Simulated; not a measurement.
# Cost against accuracy in the optics of LiF (Griceite)

Aim: to see which settings the spectrum of LiF (Griceite) depends on, and what each costs.

Method: DFT, PBE, plane-wave PAW, default files, scalar-relativistic, independent-particle optical response without local fields.

### 1. Starting point

The structure is cubic, space group Fm-3m (No. 225). Conventional cell: a = 4.028 Å, b = 4.028 Å, c = 4.028 Å, α = 90.00°, β = 90.00°, γ = 90.00°. F has 6 Li at 2.01 Å nearest. Nearest to Li lie 6 F at 2.01 Å. Farther neighbours and most contacts between anions are not listed.

### 2. Spectrum

With the density converged, the vertical transitions are summed over the zone.

input.yaml

```yaml
crystal:
  lattice:
    - [0.0, 2.014, 2.014]
    - [2.014, 0.0, 2.014]
    - [2.014, 2.014, 0.0]
  atoms:
    - { symbol: F, position: [0.5, 0.5, 0.5] }
    - { symbol: Li, position: [0.0, 0.0, 0.0] }
kpoints:
  mp_grid: { grid: [10, 10, 10] }
scf:
  occupations: { method: fixed }
hamiltonian:
  xc: pbe
  pseudopotentials: { kind: paw }
output:
  optics:
    e_range: [0, 22]
    de: 0.05
    sigma: 0.2
    nscf_kmesh: { grid: [16, 16, 16] }
    bands: { spectra_wanted_up_to: 22 }
```

Started as:

```console
> dft run input.yaml --threads 4 --pin off --max-ram 8192MiB --backend cpu --events-out ev --progress --plain --runs-dir out
```

Numbers of over 12 decimals in the logs are rounded to 6 here.

Log:

```text
[...]
Crystal: 2 atoms, lattice volume = 16.338 Å³
Basis set: ecut = 420 eV, 331 PW (Γ)
Bands: 9, of which v1, the nominal top of the filled ones, is band 5 counted from 1 (4 counted from 0)
[...]
Space group: Fm-3m (ITA 225), of the structure as read, at distance tolerance 2.5e-5 Å
k-points: 47 of 1000
[...]
preconditioner: auto → none  [insulator: Δε(μ)=9.078 eV  Ē_g=22.682 eV  n_scr=0 (ndim 8)  ℏωp=26.0 eV  f_vac=0.000  ε∞_Penn≈2.3]
[...]
SCF 1 converged in 10 iterations: F = -1016.167579 eV  dr2 = 7.16e-14
[...]
SCF converged after 10 iterations
Free energy (F): -1016.167579 eV
[...]
Fermi energy:    0.997888 eV
[...]
(head of the table of spectra)
# eps_inf(xx yy zz) = 2.086654 2.086654 2.086654
# eps_inf_bands = all
# eps_inf_summed_bands(xx yy zz) = 2.023973 2.023973 2.023973
# eps_inf_completed(xx yy zz) = 2.086654 2.086654 2.086654
# k_sum = mesh_cells
# eps2_relative_error = 0.0009
# eps_inf_relative_error = 0.0042
# f_sum_n_eff(xx yy zz) = 5.183374 5.183374 5.183374 of n_electrons = 10.000000
# f_sum_n_eff_momentum_only(xx yy zz) = 3.948177 3.948177 3.948177
# n_bands = 15
# n_bands_set_by = photon_energy
# valid_up_to_ev = 30.877104
# evaluated_top_ev = 85.750000
# all_electron_strengths = true
# band_completion = completed
# lanczos_steps = 6
# wanted_up_to_ev = 22.000000
# change_inside_cells = 0.0001 (estimated)
```

It took 1.5 s on 4 threads of Intel Xeon 6975P-C (Granite Rapids), shared host; peak memory 0.53 GiB; 4.9 s of CPU time.

This step gave:

* electronic dielectric constant ε∞, mean over x, y and z (by symmetry where fewer were run): 2.087
* absorption onset, first axis (α over 10⁴ cm⁻¹, or the direct gap if that lies higher): 9.089 eV
* main peak of Im epsilon, first axis: 19.52 eV
* least direct gap on the mesh: 9.089 eV
* bands summed: 15
* spectra valid up to: 30.88 eV
* program's estimate of the k-sum error in Im epsilon: 0.09 %
* electrons in the f-sum: 5.183

The Im ε, any direction has structure finer than the step of the table below, so its rows give means over 1 eV, whole bins alone (the curve runs from 0 to 22 eV). Peaks (eV: height): 11.2: 2.78, 17.1: 3.12, 19.5: 4.07, 21.0: 3.17.

Im ε, any direction against photon energy; means over each step:

photon energy (eV), Im ε, any direction and a bar:
```
        8       0.00 
        9       0.15 #
       10       0.82 ########
       11       2.13 ####################
       12       2.17 ####################
       13       1.50 ##############
       14       1.01 ##########
       15       0.59 ######
       16       0.78 #######
       17       2.07 ####################
       18       0.99 #########
       19       2.16 ####################
       20       3.19 ##############################
       21       2.84 ###########################
```

### 3. Sum at the mesh points, 15×15×15

How good is the plain sum over mesh points?

Edit input.yaml of step 2 so:

```diff
@@ -20,3 +20,4 @@
     sigma: 0.2
-    nscf_kmesh: { grid: [16, 16, 16] }
+    nscf_kmesh: { grid: [15, 15, 15] }
+    kdotp_interpolation: "off"
     bands: { spectra_wanted_up_to: 22 }
```

Log:

```text
[...]
Crystal: 2 atoms, lattice volume = 16.338 Å³
Basis set: ecut = 420 eV, 331 PW (Γ)
Bands: 9, of which v1, the nominal top of the filled ones, is band 5 counted from 1 (4 counted from 0)
[...]
k-points: 47 of 1000
[...]
SCF 1 converged in 10 iterations: F = -1016.167579 eV  dr2 = 7.16e-14
[...]
SCF converged after 10 iterations
Free energy (F): -1016.167579 eV
[...]
Fermi energy:    0.997888 eV
[...]
(head of the table of spectra)
# eps_inf(xx yy zz) = 2.086661 2.086661 2.086661
# eps_inf_bands = all
# eps_inf_summed_bands(xx yy zz) = 2.023936 2.023936 2.023936
# eps_inf_completed(xx yy zz) = 2.086661 2.086661 2.086661
# k_sum = mesh_points (output.optics.kdotp_interpolation: off)
# eps_inf_relative_error = 0.0035
# f_sum_n_eff(xx yy zz) = 5.181846 5.181846 5.181846 of n_electrons = 10.000000
# f_sum_n_eff_momentum_only(xx yy zz) = 3.946659 3.946659 3.946659
# n_bands = 15
# n_bands_set_by = photon_energy
# valid_up_to_ev = 30.877104
# evaluated_top_ev = 85.450000
# all_electron_strengths = true
# band_completion = completed
# lanczos_steps = 6
# wanted_up_to_ev = 22.000000
```

Run time: 1 s. Hardware: 4 threads; peak memory 0.34 GiB; 2.9 s of CPU time.

This step gave:

- electrons in the f-sum: 5.182

The sum runs over mesh points 0.18 Å⁻¹ apart with no interpolation, so peaks are partly noise of the mesh and static values carry its error.

The Im ε has structure finer than the step of the table below, so its rows give means over 0.5 eV, whole bins alone (the curve runs from 0 to 22 eV). Peaks (eV: height): base run 11.25: 2.78, 17.05: 3.12, 19.50: 4.07, 21.00: 3.17; sum at the mesh points, 15×15×15 11.30: 2.76, 17.05: 3.07, 19.50: 4.07, 21.00: 3.07.

The runs together. The Im ε by photon energy; means over each step:

```tsv
photon energy (eV)	base run	sum at the mesh points, 15×15×15
8.5	1.3e-4	1.6e-4
9.0	0.0912	0.0918
9.5	0.501	0.501
10.0	0.815	0.824
10.5	1.19	1.18
11.0	2.25	2.25
11.5	2.59	2.57
12.0	2.16	2.20
12.5	1.80	1.74
13.0	1.49	1.52
13.5	1.25	1.21
14.0	1.01	1.09
14.5	0.793	0.725
15.0	0.587	0.644
15.5	0.426	0.378
16.0	0.832	0.869
16.5	1.11	1.08
17.0	2.58	2.57
17.5	1.63	1.64
18.0	0.829	0.829
18.5	1.18	1.13
19.0	1.84	1.91
19.5	3.77	3.74
20.0	3.14	3.19
20.5	2.58	2.56
21.0	3.03	2.98
21.5	2.19	2.24
```

ε∞ stays at 2.09 and the least direct gap stays at 9.09 eV, in 66 % of the base run's time.

### 4. Norm-conserving files

The geometry of step 2 again, with the potentials and the cutoff changed.

Another family of potentials for the same physics.

This step: DFT, PBE, plane waves, norm-conserving files, scalar-relativistic, independent-particle optical response without local fields.

input.yaml, the sections that differ from step 3:

```yaml
hamiltonian:
  xc: pbe
  pseudopotentials: { kind: nc }
output:
  optics:
    e_range: [0, 22]
    de: 0.05
    sigma: 0.2
    nscf_kmesh: { grid: [16, 16, 16] }
    bands: { spectra_wanted_up_to: 22 }
# crystal, kpoints, scf: as in step 3
```

The cutoff isn't typed and follows the default for these files.

Log:

```text
[...]
Crystal: 2 atoms, lattice volume = 16.338 Å³
Basis set: ecut = 1320 eV, 1807 PW (Γ)
Bands: 9, of which v1, the nominal top of the filled ones, is band 5 counted from 1 (4 counted from 0)
[...]
k-points: 47 of 1000
[...]
SCF 1 converged in 7 iterations: F = -883.591570 eV  dr2 = 3.97e-10
[...]
SCF converged after 7 iterations
Free energy (F): -883.591570 eV
[...]
Fermi energy:    0.888630 eV
[...]
(head of the table of spectra)
# eps_inf(xx yy zz) = 2.083984 2.083984 2.083984
# eps_inf_bands = all
# eps_inf_summed_bands(xx yy zz) = 2.021404 2.021404 2.021404
# eps_inf_completed(xx yy zz) = 2.083984 2.083984 2.083984
# k_sum = mesh_cells
# eps2_relative_error = 0.0010
# eps_inf_relative_error = 0.0042
# f_sum_n_eff(xx yy zz) = 5.196997 5.196997 5.196997 of n_electrons = 10.000000
# f_sum_n_eff_momentum_only(xx yy zz) = 5.751697 5.751697 5.751697
# n_bands = 15
# n_bands_set_by = photon_energy
# valid_up_to_ev = 30.894412
# evaluated_top_ev = 85.750000
# band_completion = completed
# lanczos_steps = 11
# wanted_up_to_ev = 22.000000
# change_inside_cells = 0.0001 (estimated)
```

Elapsed: 3 s, on 4 threads; peak memory 0.62 GiB.

Read-outs, printed or worked out from the files:

* electronic dielectric constant ε∞, mean over x, y and z (by symmetry where fewer were run): 2.084
* absorption onset, first axis (α over 10⁴ cm⁻¹, or the direct gap if that lies higher): 9.063 eV
* main peak of Im epsilon, first axis: 19.50 eV
* least direct gap on the mesh: 9.063 eV
* spectra valid up to: 30.89 eV
* program's estimate of the k-sum error in Im epsilon: 0.1 %
* electrons in the f-sum: 5.197

The Im ε has structure finer than the step of the table below, so its rows give means over 0.5 eV, whole bins alone (the curve runs from 0 to 22 eV). Peaks (eV: height): base run 11.25: 2.78, 17.05: 3.12, 19.50: 4.07, 21.00: 3.17; norm-conserving files 11.20: 2.76, 17.05: 3.10, 19.50: 4.05, 20.95: 3.17.

The runs together. Table of Im ε by photon energy; means over each step:

```tsv
photon energy (eV)	base run	norm-conserving files
8.5	1.3e-4	2.2e-4
9.0	0.0912	0.107
9.5	0.501	0.517
10.0	0.815	0.825
10.5	1.19	1.20
11.0	2.25	2.29
11.5	2.59	2.55
12.0	2.16	2.13
12.5	1.80	1.77
13.0	1.49	1.47
13.5	1.25	1.23
14.0	1.01	0.996
14.5	0.793	0.780
15.0	0.587	0.575
15.5	0.426	0.425
16.0	0.832	0.848
16.5	1.11	1.12
17.0	2.58	2.60
17.5	1.63	1.58
18.0	0.829	0.822
18.5	1.18	1.20
19.0	1.84	1.89
19.5	3.77	3.78
20.0	3.14	3.09
20.5	2.58	2.59
21.0	3.03	3.02
21.5	2.19	2.12
```

ε∞ hardly moves (2.087 to 2.084), the least direct gap goes from 9.09 to 9.06 eV, the onset goes from 9.09 to 9.06 eV and the main peak stays at 19.5 eV, at 1.9 times the base run's time.

### 5. Runs side by side

Times are for 4 threads of Intel Xeon 6975P-C (Granite Rapids), shared host. Results by setting:

```tsv
no.	run	electronic dielectric constant ε∞, mean over x, y and z (by symmetry where fewer were run)	least direct gap on the mesh (eV)	time	memory (GiB)
1	spectrum	2.087	9.089	1.5 s	0.53
2	sum at the mesh points, 15×15×15 (k not converged)	2.087	9.089	1 s	0.34
3	norm-conserving files	2.084	9.063	3 s	0.62
```

### 6. Summary of results

```yaml
electronic_dielectric_constant_eps_infinity_mean_over_x_y_and_z_by_symmetry_where_fewer_were_run_independent_particles: 2.09
absorption_onset_first_axis_alpha_over_1e4_cm_minus1_or_the_direct_gap_if_that_lies_higher: 9.09 eV
main_peak_of_im_epsilon_first_axis: 19.5 eV
```

ε∞ changes by under 1 % in “norm-conserving files” and “sum at the mesh points, 15×15×15”. Lines 0.2 eV wide carry a tail of absorption under the direct gap, past the threshold already at 8.96 eV. Excitons and phonon-assisted transitions are missing, and so are local fields; PBE gaps are as a rule too small, which pulls the onset down and ε∞ up. In the base run ε includes the program's bounded estimate of what the bands above those summed add.

[Logs are printed without paths, hosts, clocks, repeated set-up lines and the standing remarks that a program may print on its own settings, such as how far it seeks lower states.]

[Hosts, paths, dates, database ids (printed as entryN), source tags and the programs' standing remarks are cut or masked in the printed files.]
